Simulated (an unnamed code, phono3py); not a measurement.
# CsBr (Pm-3m): lattice thermal conductivity, part 3 of 4

Aim: the lattice thermal conductivity of CsBr against temperature, and which phonons carry it.

unnamed code; DFT LDA, scalar-relativistic, plane waves, PAW.

So far, highest frequency (cm⁻¹): step 6 (a first look at the harmonic spectrum) 118. The relaxed cell has a = 4.139 Å (conventional setting).

The database entry behind the starting cell differs from later determinations by our own check (0.1 to 0.3 % short, probably kX units), so it need not match the best structure at ambient conditions.

### Step 7. Third-order constants and the Boltzmann equation

Pairs of atoms inside the cutoff are displaced in a supercell, the forces give the cubic constants, and these give the three-phonon rates of the Boltzmann equation.

Contents of input.yaml:

```yaml
crystal:
  lattice:
    - [4.1390197699, 0.0, 0.0]
    - [0.0, 4.1390197699, 0.0]
    - [0.0, 0.0, 4.1390197699]
  atoms:
    - { symbol: Cs, position: [0.0, 0.0, 0.0] }
    - { symbol: Br, position: [0.5, 0.5, 0.5] }
kpoints:
  mp_grid: { grid: [6, 6, 6] }
hamiltonian:
  xc: lda
scf:
  occupations: { method: fixed }
output:
  eigenvalues: true
phonons:
  method: fd
  dielectric: true
  qmesh: [6, 6, 6]
  temperatures: { t_max: 1000, t_step: 50 }
  qpath:
    path:
      - [[0.0, 0.0, 0.0], [0.0, 0.5, 0.0], [0.5, 0.5, 0.0], [0.0, 0.0, 0.0], [0.5, 0.5, 0.5], [0.0, 0.5, 0.0]]
      - [[0.5, 0.5, 0.5], [0.5, 0.5, 0.0]]
    npoints: 10
  third_order: { supercell: [3, 3, 3], pair_cutoff: 4.289 }
  lattice_thermal_conductivity:
    qmesh: [15, 15, 15]
    temperatures: [100.0, 150.0, 200.0, 300.0, 400.0, 500.0]
    isotope_mass_variance:
      - { species: Br, variance: 0.0001563 }
      - { species: Cs, variance: 0.0 }
```

The run is started by

```sh
$ dft run input.yaml --threads 8 --pin off --max-ram 16384MiB --backend cpu --events-out ev --progress --plain --runs-dir out
```

Numbers of over 12 decimals in the logs are rounded to 6 here.

Log:

```text
Warning: phonons.dielectric: true without phonons.rigid_motions: the static dielectric tensor ε⁰ will be withheld (ε∞, Z* and the rows of modes are given); for a crystal or a slab, whose only rigid motions are the translations, set phonons.rigid_motions: translations
[...]
Crystal: 12 atoms, lattice volume = 425.445 Å³
Basis set: ecut = 420 eV, 8257 PW (Γ), FFT grids on a1, a2, 3a2+a3
Bands: 60, of which v1, the nominal top of the filled ones, is band 48 counted from 1 (47 counted from 0)
Symmetry: 48 space group operations
k-points: 16 of 36
[...]
SCF iter   1: F=—  HF=-49214.300367 eV  |F-HF|=—  |Δ(HF+E_count)|=         —  Δρ=1.34e-8  dr2=3.60e-13  ethr=1.00e-12  ⟨swp⟩=3.0  Hψ=2440  notcnv=0
[...]
SCF iter   2: F=-49214.300367 eV  HF=-49214.300367 eV  |F-HF|=4.37e-11  |Δ(HF+E_count)|=  7.28e-12  Δρ=9.29e-9  dr2=1.14e-13  ethr=1.00e-12  ⟨swp⟩=3.2  Hψ=2518  notcnv=0
SCF 1 converged in 2 iterations: F = -49214.300367 eV  dr2 = 1.14e-13
[...]
Crystal: 2 atoms, lattice volume = 70.908 Å³
Basis set: ecut = 420 eV, 1357 PW (Γ), exchange–correlation on 60×60×60 points (8 copies of the dense FFT grid, shifted against one another)
Bands: 12, of which v1, the nominal top of the filled ones, is band 8 counted from 1 (7 counted from 0)
k-points: 40 of 216 (irreducible under 8 space group operations, time reversal used)
[...]
SCF iter   3: F=-8202.383395 eV  HF=-8202.383395 eV  |F-HF|=3.64e-11  |Δ(HF+E_count)|=  4.37e-11  Δρ=2.59e-7  dr2=5.38e-11  ethr=1.00e-12  ⟨swp⟩=5.8  Hψ=2129  notcnv=0
SCF 2 converged in 3 iterations: F = -8202.383395 eV  dr2 = 5.38e-11
[...]
Symmetry: 1 space group operations
k-points: 20 of 36 (time reversal used)
[...]
SCF iter   1: F=—  HF=-49214.300366 eV  |F-HF|=—  |Δ(HF+E_count)|=         —  Δρ=2.74e-5  dr2=1.03e-5  ethr=4.26e-9  ⟨swp⟩=4.0  Hψ=5288  notcnv=0  defer=109
eigensolver tolerance schedule calibrated: the retry pair's looser diagonalisation under-reported the residual by θ = 0.60 (0.10/decade); ethr = c·dr2/N_el runs at the constant in force after the calibration composes with the one it found (an armed cap, an earlier calibration), c = 9.5e-2
SCF iter   2: F=—  HF=-49214.300363 eV  |F-HF|=—  |Δ(HF+E_count)|=   2.91e-6  Δρ=1.04e-5  dr2=1.42e-6  ethr=4.26e-9  ⟨swp⟩=2.0  Hψ=1810  notcnv=0  defer=109
[...]
SCF iter   6: F=-49214.300362 eV  HF=-49214.300362 eV  |F-HF|=0.00e0  |Δ(HF+E_count)|=    0.00e0  Δρ=1.39e-8  dr2=1.45e-12  ethr=1.00e-12  ⟨swp⟩=6.0  Hψ=5818  notcnv=0
SCF 3 converged in 6 iterations: F = -49214.300362 eV  dr2 = 1.45e-12
[...]
SCF iter   6: F=-49214.300362 eV  HF=-49214.300362 eV  |F-HF|=0.00e0  |Δ(HF+E_count)|=  7.28e-12  Δρ=1.33e-8  dr2=7.45e-13  ethr=1.00e-12  ⟨swp⟩=5.9  Hψ=5444  notcnv=0
SCF 4 converged in 6 iterations: F = -49214.300362 eV  dr2 = 7.45e-13
[...]
Basis set: ecut = 420 eV, 8297 PW (Γ), FFT grids on a1, a2−a3, a2
Symmetry: 24 space group operations
SCF iter   1: F=—  HF=-49214.300378 eV  |F-HF|=—  |Δ(HF+E_count)|=         —  Δρ=1.21e-7  dr2=6.56e-11  ethr=1.00e-12  ⟨swp⟩=3.0  Hψ=2396  notcnv=0
[...]
SCF iter   2: F=-49214.300378 eV  HF=-49214.300378 eV  |F-HF|=7.28e-12  |Δ(HF+E_count)|=  2.18e-11  Δρ=5.49e-8  dr2=1.13e-11  ethr=1.00e-12  ⟨swp⟩=3.0  Hψ=3512  notcnv=0
SCF 5 converged in 2 iterations: F = -49214.300378 eV  dr2 = 1.13e-11
Symmetry: 2 space group operations
k-points: 16 of 36 (time reversal used)
[...]
SCF iter   6: F=-49214.300371 eV  HF=-49214.300371 eV  |F-HF|=1.46e-11  |Δ(HF+E_count)|=    0.00e0  Δρ=1.81e-8  dr2=1.93e-12  ethr=1.00e-12  ⟨swp⟩=6.6  Hψ=4790  notcnv=0
SCF 6 converged in 6 iterations: F = -49214.300371 eV  dr2 = 1.93e-12
[...]
SCF 7 converged in 6 iterations: F = -49214.300373 eV  dr2 = 9.89e-13
[...]
SCF 8 converged in 6 iterations: F = -49214.300371 eV  dr2 = 1.94e-12
[...]
SCF 9 converged in 6 iterations: F = -49214.300372 eV  dr2 = 6.77e-13
[...]
Basis set: ecut = 420 eV, 8281 PW (Γ), FFT grids on a1, a2+2a3, a3
[...]
SCF 10 converged in 2 iterations: F = -49214.300374 eV  dr2 = 1.33e-12
[...]
SCF 11 converged in 6 iterations: F = -49214.300368 eV  dr2 = 9.96e-13
[...]
SCF 12 converged in 6 iterations: F = -49214.300368 eV  dr2 = 7.75e-13
Basis set: ecut = 420 eV, 8311 PW (Γ)
[...]
SCF 13 converged in 2 iterations: F = -49214.300371 eV  dr2 = 1.30e-12
[...]
SCF 14 converged in 6 iterations: F = -49214.300366 eV  dr2 = 1.14e-12
[...]
SCF 15 converged in 6 iterations: F = -49214.300365 eV  dr2 = 9.82e-13
[...]
Basis set: ecut = 420 eV, 8317 PW (Γ), FFT grids on a1, a1+a2−a3, a1+a2
[...]
SCF 16 converged in 2 iterations: F = -49214.300365 eV  dr2 = 1.47e-11
[...]
SCF 17 converged in 6 iterations: F = -49214.300360 eV  dr2 = 1.00e-12
[...]
SCF 18 converged in 6 iterations: F = -49214.300360 eV  dr2 = 1.14e-12
[...]
SCF 19 converged in 6 iterations: F = -49214.300360 eV  dr2 = 1.03e-12
[...]
SCF 20 converged in 6 iterations: F = -49214.300359 eV  dr2 = 1.29e-12
Basis set: ecut = 420 eV, 8277 PW (Γ), FFT grids on a1, −2a1+a2−a3, a1+a3
[...]
SCF 21 converged in 2 iterations: F = -49214.300378 eV  dr2 = 1.57e-11
[...]
SCF 22 converged in 6 iterations: F = -49214.300373 eV  dr2 = 1.39e-12
[...]
SCF 23 converged in 6 iterations: F = -49214.300373 eV  dr2 = 1.12e-12
[...]
SCF 24 converged in 6 iterations: F = -49214.300373 eV  dr2 = 1.37e-12
[...]
SCF 25 converged in 6 iterations: F = -49214.300373 eV  dr2 = 8.54e-13
[...]
SCF iter   6: F=-221464.350219 eV  HF=-221464.350219 eV  |F-HF|=5.82e-11  |Δ(HF+E_count)|=  8.15e-10  Δρ=1.16e-7  dr2=4.15e-10  ethr=1.00e-12  ⟨swp⟩=5.0  Hψ=6464  notcnv=0
SCF 86 converged in 6 iterations: F = -221464.350219 eV  dr2 = 4.15e-10
[...]
SCF iter   6: F=-221464.349936 eV  HF=-221464.349936 eV  |F-HF|=4.66e-10  |Δ(HF+E_count)|=   2.24e-9  Δρ=1.55e-7  dr2=7.61e-10  ethr=1.00e-12  ⟨swp⟩=5.8  Hψ=9166  notcnv=0
SCF 87 converged in 6 iterations: F = -221464.349936 eV  dr2 = 7.61e-10
[...]
SCF iter   6: F=-221464.350152 eV  HF=-221464.350152 eV  |F-HF|=3.49e-10  |Δ(HF+E_count)|=  9.31e-10  Δρ=1.47e-7  dr2=6.62e-10  ethr=1.00e-12  ⟨swp⟩=5.0  Hψ=8642  notcnv=0
SCF 88 converged in 6 iterations: F = -221464.350152 eV  dr2 = 6.62e-10
[...]
SCF iter   6: F=-221464.349871 eV  HF=-221464.349871 eV  |F-HF|=1.75e-10  |Δ(HF+E_count)|=   1.34e-9  Δρ=1.28e-7  dr2=4.98e-10  ethr=1.00e-12  ⟨swp⟩=5.3  Hψ=6927  notcnv=0
SCF 89 converged in 6 iterations: F = -221464.349871 eV  dr2 = 4.98e-10
[...]
SCF iter   6: F=-221464.350237 eV  HF=-221464.350237 eV  |F-HF|=2.91e-11  |Δ(HF+E_count)|=  8.73e-11  Δρ=7.60e-8  dr2=1.36e-10  ethr=1.00e-12  ⟨swp⟩=4.5  Hψ=5558  notcnv=0
SCF 90 converged in 6 iterations: F = -221464.350237 eV  dr2 = 1.36e-10
[...]
SCF iter   6: F=-221464.349999 eV  HF=-221464.349999 eV  |F-HF|=0.00e0  |Δ(HF+E_count)|=  3.20e-10  Δρ=9.13e-8  dr2=2.06e-10  ethr=1.00e-12  ⟨swp⟩=5.0  Hψ=7997  notcnv=0
SCF 91 converged in 6 iterations: F = -221464.349999 eV  dr2 = 2.06e-10
[...]
SCF iter   6: F=-221464.349746 eV  HF=-221464.349746 eV  |F-HF|=5.82e-11  |Δ(HF+E_count)|=  3.20e-10  Δρ=9.29e-8  dr2=2.35e-10  ethr=1.00e-12  ⟨swp⟩=5.3  Hψ=6512  notcnv=0
SCF 92 converged in 6 iterations: F = -221464.349746 eV  dr2 = 2.35e-10
[...]
SCF iter   6: F=-221464.350237 eV  HF=-221464.350237 eV  |F-HF|=0.00e0  |Δ(HF+E_count)|=  4.07e-10  Δρ=8.32e-8  dr2=1.61e-10  ethr=1.00e-12  ⟨swp⟩=4.8  Hψ=5570  notcnv=0
SCF 93 converged in 6 iterations: F = -221464.350237 eV  dr2 = 1.61e-10
[...]
SCF iter   6: F=-221464.349996 eV  HF=-221464.349996 eV  |F-HF|=2.91e-11  |Δ(HF+E_count)|=  5.53e-10  Δρ=9.56e-8  dr2=2.17e-10  ethr=1.00e-12  ⟨swp⟩=5.1  Hψ=8122  notcnv=0
SCF 94 converged in 6 iterations: F = -221464.349996 eV  dr2 = 2.17e-10
[...]
SCF iter   6: F=-221464.349767 eV  HF=-221464.349767 eV  |F-HF|=8.73e-11  |Δ(HF+E_count)|=  2.91e-10  Δρ=9.47e-8  dr2=2.55e-10  ethr=1.00e-12  ⟨swp⟩=5.3  Hψ=6471  notcnv=0
SCF 95 converged in 6 iterations: F = -221464.349767 eV  dr2 = 2.55e-10
SCF converged after 2 iterations
Free energy (F): -49214.300367 eV
[...]
Internal energy: -49214.300367 eV  (E = F + TS)
E sigma→0 (E₀):  -49214.300367 eV
Fermi energy:    3.776670 eV
[...]
--- Band table (eV; the first three rows and the last of 16) ---
  k-point 0: bands = [... 44 lower, 3.7110, 3.7767, 3.7767, 3.7767, 8.3042, 8.3042, 8.3298, 8.8084, ... 8 higher]
  k-point 1: bands = [... 44 lower, 3.6975, 3.6975, 3.6975, 3.6975, 8.4997, 8.4997, 9.0165, 9.0165, ... 8 higher]
  k-point 2: bands = [... 44 lower, 3.5326, 3.5571, 3.6145, 3.6546, 8.9209, 9.0302, 9.0302, 9.2873, ... 8 higher]
  k-point 15: bands = [... 44 lower, 3.4262, 3.4262, 3.7110, 3.7110, 8.8084, 8.8084, 9.0988, 9.0988, ... 8 higher]
--- Phonons: 39 displaced members + 13 references (amplitude of the first 0.0025 Å, Σ member SCF iterations 219) ---
  ASR residual: 1.401e-3 → 0.000e0 eV/Å²; symmetrization residual: 6.537e-5 eV/Å²
  largest component of a force at the reference: 5.4e-28 eV/Å
  ASR residual per site (eV/Å²): 1.03e-4 1.40e-3
  Γ frequencies (cm⁻¹): 0.00 0.00 0.00 81.72 81.72 81.72
  Unit cell's response to a homogeneous field, on a k mesh of 6×6×6: 1 representative field direction (Σ response iterations 7)
  ε∞ (high-frequency dielectric tensor):
        3.380490    -0.000000    -0.000000
        0.000000     3.380490     0.000000
        0.000000     0.000000     3.380490
  ε⁰ (static dielectric tensor): not given — the deck does not say what the cell's rigid motions are, and on a molecule in a box or a wire the rigid rotations would enter the sum over the modes at Γ. For a crystal or a slab, whose only rigid motions are the translations, set phonons.rigid_motions: translations.
  Born effective charges Z* (e; rows j = field, columns β = displacement):
    site 0:
         1.33113    0.00000    0.00000
         0.00000    1.33113    0.00000
        -0.00000    0.00000    1.33113
    site 1:
        -1.33113   -0.00000   -0.00000
        -0.00000   -1.33113    0.00000
         0.00000    0.00000   -1.33113
  Z* charge neutrality: 1.379e-5 e pre-enforcement
  k-mesh period / interband length: 24.8 Å / 1.60 Å = 15.48 at k = (0.0000, 0.0000, 0.0000), direct gap 4.528 eV — 14 or more, which is no proof of convergence
  optical modes at Γ without the LO–TO term, one row a degenerate level:
      ω (cm⁻¹)  modes    IR ((D/Å)²/amu)
         81.72      3             2.4576
  optical modes at Γ + LO–TO along q̂ = [1.0000, 0.0000, 0.0000]:
      ω (cm⁻¹)  modes    IR ((D/Å)²/amu)
         81.72      2             1.6384
        118.18      1             0.8192
  optical modes at Γ + LO–TO along q̂ = [0.0000, 1.0000, 0.0000]:
      ω (cm⁻¹)  modes    IR ((D/Å)²/amu)
         81.72      2             1.6384
        118.18      1             0.8192
  optical modes at Γ + LO–TO along q̂ = [0.0000, 0.0000, 1.0000]:
      ω (cm⁻¹)  modes    IR ((D/Å)²/amu)
         81.72      2             1.6384
        118.18      1             0.8192
--- Phonons (by wavevector): 20 wavevectors in 13 supercells ---
  supercell 1 (6 cells, vectors [1, 0, 0], [0, 1, -1], [0, 0, 6] in multiples of the cell's): 2 displaced members by 0.0025 Å; free energy -49214.300367 eV; taken off its force constants: by the sum rule 1.4e-3, by the symmetrisation 5.8e-5 eV/Å²
  symmetry images taken by strict's conditions (phonons.symmetry_images: auto; settled by no image being taken that strict refuses)
[...]
q = [0.0000, 0.0000, 0.0000] (star 1, supercell 1; hermiticity 1.16e-16, symmetrization 1.48e-6): -0.00 0.00 0.00 81.72 81.72 81.72
[...]
joined force constants: q→R imaginary residual 1.76e-16
[...]
--- Third-order force constants: 41 member SCFs in a 3×3×3 supercell (pair cutoff 4.289 Å, amplitude 0.03 Å, SCF threshold 1.00e-9 eV, Σ member SCF iterations 248) ---
[...]
sum-rule residual: 5.628e-2 → 2.262e-15 eV/Å³; symmetrization residual: 2.696e-3 eV/Å³; largest sum-rule correction relative to its orbit: 1.373e-1, on the orbit of the block of home site 0 with site 0 of cell (-1, 0, 0) and site 0 of cell (-1, 0, 0), whose norm before the correction was 4.597e-1 eV/Å³
--- Lattice thermal conductivity: 15×15×15 mesh (120 irreducible points), tetrahedron method ---
  three-phonon and isotope scattering only; four-phonon, boundary and, in a metal, phonon-electron scattering are left out
  each conductivity is what the modes' populations carry and what the coherences between them add
  conductivity (a third of the tensor's trace), W/(m K), in the relaxation-time approximation and from the full solution:
       T (K)   relaxation time   full solution  iterations             ending  least Ritz value
      100.00            5.5594          5.7869           8          converged          6.142e-1
      150.00            3.6970          3.8484           8          converged          6.121e-1
      200.00            2.7788          2.8925           8          converged          6.109e-1
      300.00            1.8660          1.9421           8          converged          6.098e-1
      400.00            1.4116          1.4687           8          converged          6.092e-1
      500.00            1.1398          1.1856           8          converged          6.088e-1
```

Run time: 35 min. Hardware: 8 threads of Intel Xeon at 2.70GHz, shared host; peak memory 14 GiB; 4.2 h of CPU time.

This step gave:

```yaml
zero_point_energy: 0.02514 eV/cell
highest_frequency: 118.2 cm⁻¹
kappa_at_300_k_relaxation_time: 1.866 W/m/K
kappa_at_300_k_full_solution: 1.942 W/m/K
dipole_term: run
mean_free_path_at_half_of_kappa: 17.5 nm
share_of_kappa_above_the_three_lowest_branches: 0.097
third_order_blocks: 230
periodic_aliases_dropped: 12
largest_relative_sum_rule_correction: 0.1373
displaced_cells_third_order: 41
```

LO-TO term included. Phonon branches along the path, in cm⁻¹:

| point | branch 1 | branch 2 | branch 3 | branch 4 | branch 5 | branch 6 |
| --- | --- | --- | --- | --- | --- | --- |
| Γ | 0 | 0 | 0 | 82 | 82 | 118 |
| halfway | 30 | 30 | 51 | 77 | 77 | 112 |
| X | 47 | 47 | 70 | 70 | 81 | 99 |
| halfway | 45 | 53 | 62 | 67 | 86 | 94 |
| M | 43 | 49 | 49 | 64 | 93 | 93 |
| halfway | 37 | 37 | 65 | 73 | 88 | 95 |
| Γ | 0 | 0 | 0 | 82 | 82 | 118 |
| halfway | 46 | 46 | 65 | 84 | 84 | 86 |
| R | 63 | 63 | 63 | 87 | 87 | 87 |
| halfway | 51 | 55 | 58 | 79 | 84 | 91 |
| X | 47 | 47 | 70 | 70 | 81 | 99 |
| jump to R | 63 | 63 | 63 | 87 | 87 | 87 |
| halfway | 54 | 56 | 56 | 78 | 90 | 90 |
| M | 43 | 49 | 49 | 64 | 93 | 93 |

The phonon branches as a text plot (rows in cm⁻¹):

```
    116 |***                    ****
    111 |   **                 *    *
    106 |     *
    101 |      ***            *      **                 **
     96 |         ***        *                        **
     91 |           *********          *          ****      *****
     86 |          *         ***        *************     **
     81 |***   ****             ********           ******* **
     76 |   **                **                     *       *
     71 |     ****         ***                        ****    *
     66 |     *   *********  *          *              **      **
     62 |    *                         * ** *******  **   **
     57 |           **   *    *            **    ****       **
     52 |   *     *******            **  **        ****       ***
     47 |      *****    ***             *             ****    **
     42 |     *     *********  *                                *
     37 |    *               *      *  *
     32 |  **                 * *    **
     27 |                      *
     22 | *                    *    *
     17 |  *                    ** *
     12 |**                        *
      7 |*                       *
      2 |                         *
         Γ      X      M          Γ            R        X|R     M
```

W/m/K. Kappa, by row:

| T (K) | RTA xx | RTA yy | RTA zz | full xx | full yy | full zz | coherence part xx | coherence part yy | coherence part zz | ending | iterations | least Ritz value |
| --- | --- | --- | --- | --- | --- | --- | --- | --- | --- | --- | --- | --- |
| 100 | 5.559 | 5.559 | 5.559 | 5.787 | 5.787 | 5.787 | 0.02221 | 0.02221 | 0.02221 | converged | 8 | 0.614 |
| 150 | 3.697 | 3.697 | 3.697 | 3.848 | 3.848 | 3.848 | 0.02698 | 0.02698 | 0.02698 | converged | 8 | 0.612 |
| 200 | 2.779 | 2.779 | 2.779 | 2.892 | 2.892 | 2.892 | 0.03019 | 0.03019 | 0.03019 | converged | 8 | 0.611 |
| 300 | 1.866 | 1.866 | 1.866 | 1.942 | 1.942 | 1.942 | 0.03465 | 0.03465 | 0.03465 | converged | 8 | 0.61 |
| 400 | 1.412 | 1.412 | 1.412 | 1.469 | 1.469 | 1.469 | 0.03798 | 0.03798 | 0.03798 | converged | 8 | 0.609 |
| 500 | 1.14 | 1.14 | 1.14 | 1.186 | 1.186 | 1.186 | 0.04078 | 0.04078 | 0.04078 | converged | 8 | 0.609 |

Table of lattice thermal conductivity by temperature:

| temperature (K) | RTA xx (W/m/K) | full xx (W/m/K) |
| --- | --- | --- |
| 100 | 5.56 | 5.79 |
| 150 | 3.70 | 3.85 |
| 200 | 2.78 | 2.89 |
| 300 | 1.87 | 1.94 |
| 400 | 1.41 | 1.47 |
| 500 | 1.14 | 1.19 |

Phonopy on the run's constants, 13x13x13 mesh, Gaussian sigma 2.0 cm⁻¹. The modes by wavenumber; read off at these points; values in 1/cm⁻¹/cell:

| wavenumber (cm⁻¹) | Br | Cs |
| --- | --- | --- |
| -5.0 | 6.7e-6 | 6.7e-6 |
| 0.0 | 1.0e-4 | 1.7e-4 |
| 5.0 | 2.9e-5 | 4.8e-5 |
| 10.0 | 5.9e-4 | 0.00102 |
| 15.0 | 0.00121 | 0.00213 |
| 20.0 | 0.00254 | 0.00481 |
| 25.0 | 0.00329 | 0.00656 |
| 30.0 | 0.00608 | 0.0137 |
| 35.0 | 0.00809 | 0.0215 |
| 40.0 | 0.0116 | 0.0435 |
| 45.0 | 0.0147 | 0.0996 |
| 45.9 | 0.0152 | 0.102 |
| 50.0 | 0.0164 | 0.0922 |
| 55.0 | 0.0133 | 0.0687 |
| 60.0 | 0.0143 | 0.0629 |
| 65.0 | 0.0292 | 0.0487 |
| 70.0 | 0.0584 | 0.0233 |
| 75.0 | 0.0614 | 0.0128 |
| 80.0 | 0.0712 | 0.0264 |
| 85.0 | 0.0856 | 0.0248 |
| 90.0 | 0.103 | 0.0238 |
| 95.0 | 0.0552 | 0.0102 |
| 100.0 | 0.0213 | 0.00425 |
| 105.0 | 0.0106 | 0.00382 |
| 110.0 | 0.00643 | 0.00302 |
| 115.0 | 0.00326 | 0.00178 |
| 120.0 | 3.2e-4 | 1.9e-4 |
| 125.0 | 0 | 0 |

Distinct triplets, nearest first. Third order norms, by row:

| sites | side 1 (Å) | side 2 (Å) | side 3 (Å) | norm of the 27 components (eV/Å³) |
| --- | --- | --- | --- | --- |
| Cs-Cs-Cs | 0 | 0 | 0 | 0 |
| Br-Br-Br | 0 | 0 | 0 | 0 |
| Cs-Br-Br | 0 | 3.58 | 3.58 | 2.49 |
| Cs-Br-Cs | 0 | 3.58 | 3.58 | 2.499 |
| Cs-Br-Br | 3.58 | 3.58 | 4.14 | 0.048 |
| Cs-Br-Cs | 3.58 | 3.58 | 4.14 | 0.069 |
| Cs-Cs-Cs | 0 | 4.14 | 4.14 | 0.467 |
| Br-Br-Br | 0 | 4.14 | 4.14 | 0.411 |

Born charge (rows field, columns displacement) (e), principal values of the symmetric part by kind of site:

| atom | atoms with these values | low | middle | high | mean |
| --- | --- | --- | --- | --- | --- |
| Cs1 | 1 | 1.33 | 1.33 | 1.33 | 1.33 |
| Br2 | 1 | -1.33 | -1.33 | -1.33 | -1.33 |

In full for Cs1:

```
1.33 0.00 0.00
0.00 1.33 0.00
0.00 0.00 1.33
```

RTA, 300 K. Kappa by branch, by row:

| branch (by rank) | mean frequency (THz) | mean rms speed (km/s) | median lifetime (ps) | share of kappa |
| --- | --- | --- | --- | --- |
| 1 | 1.31 | 0.69 | 2.51 | 0.301 |
| 2 | 1.38 | 0.79 | 4.56 | 0.139 |
| 3 | 1.81 | 0.88 | 8.3 | 0.463 |
| 4 | 2.25 | 0.62 | 3.34 | 0.05 |
| 5 | 2.54 | 0.54 | 1.88 | 0.031 |
| 6 | 2.86 | 0.57 | 1.11 | 0.017 |

Spectral kappa at 300 K against frequency; read off at these points; values in W/m/K/THz:

| frequency (THz) | relaxation time (W/m/K/THz) | full solution (W/m/K/THz) |
| --- | --- | --- |
| 0.05 | 0 | 0 |
| 0.25 | 0.152 | 0.150 |
| 0.35 | 3.27 | 3.26 |
| 0.55 | 0.304 | 0.294 |
| 0.65 | 0.596 | 0.602 |
| 0.75 | 0.299 | 0.339 |
| 0.85 | 0.472 | 0.532 |
| 1.05 | 0.494 | 0.565 |
| 1.25 | 0.428 | 0.466 |
| 1.35 | 0.535 | 0.572 |
| 1.55 | 0.754 | 0.793 |
| 1.75 | 1.68 | 1.74 |
| 1.85 | 1.25 | 1.24 |
| 2.05 | 0.261 | 0.277 |
| 2.25 | 0.397 | 0.462 |
| 2.35 | 0.294 | 0.339 |
| 2.55 | 0.166 | 0.175 |
| 2.75 | 0.0589 | 0.0406 |
| 2.85 | 0.0405 | 0.0352 |
| 3.05 | 0.0556 | 0.0558 |
| 3.25 | 0.0175 | 0.0206 |
| 3.35 | 0.00852 | 0.00694 |
| 3.55 | 8.6e-6 | -1.0e-4 |

Relaxation-time solution. Share of κ carried by shorter paths against mean free path:

| mean free path (nm) | 100 K | 300 K | 500 K |
| --- | --- | --- | --- |
| 0.316 | 0 | 0.001 | 0.004 |
| 0.464 | 0 | 0.002 | 0.009 |
| 0.681 | 0 | 0.006 | 0.022 |
| 1 | 0.001 | 0.016 | 0.043 |
| 1.47 | 0.003 | 0.037 | 0.081 |
| 2.15 | 0.007 | 0.064 | 0.158 |
| 3.16 | 0.016 | 0.134 | 0.223 |
| 4.64 | 0.035 | 0.2 | 0.289 |
| 6.81 | 0.062 | 0.263 | 0.395 |
| 10 | 0.128 | 0.364 | 0.49 |
| 14.7 | 0.186 | 0.45 | 0.59 |
| 21.5 | 0.255 | 0.557 | 0.665 |
| 31.6 | 0.352 | 0.628 | 0.707 |
| 46.4 | 0.455 | 0.696 | 0.707 |
| 68.1 | 0.546 | 0.706 | 0.707 |
| 100 | 0.628 | 0.706 | 0.727 |
| 147 | 0.682 | 0.726 | 0.727 |
| 215 | 0.691 | 0.726 | 0.727 |
| 316 | 0.691 | 0.726 | 0.727 |
| 464 | 0.712 | 0.726 | 0.826 |
| 681 | 0.712 | 0.826 | 1 |
| 1000 | 0.712 | 1 | 1 |
| 1470 | 0.712 | 1 | 1 |
| 2150 | 0.818 | 1 | 1 |
| 3160 | 1 | 1 | 1 |

(Continued in part 4 of 4.)

[Logs are printed without paths, hosts, clocks, repeated set-up lines and the standing remarks that a program may print on its own settings, such as how far it seeks lower states.]

[Hosts, paths, dates, database ids (printed as entryN), source tags and the programs' standing remarks are cut or masked in the printed files.]

[A step with changed settings may run another functional than the one named; its input shows which.]
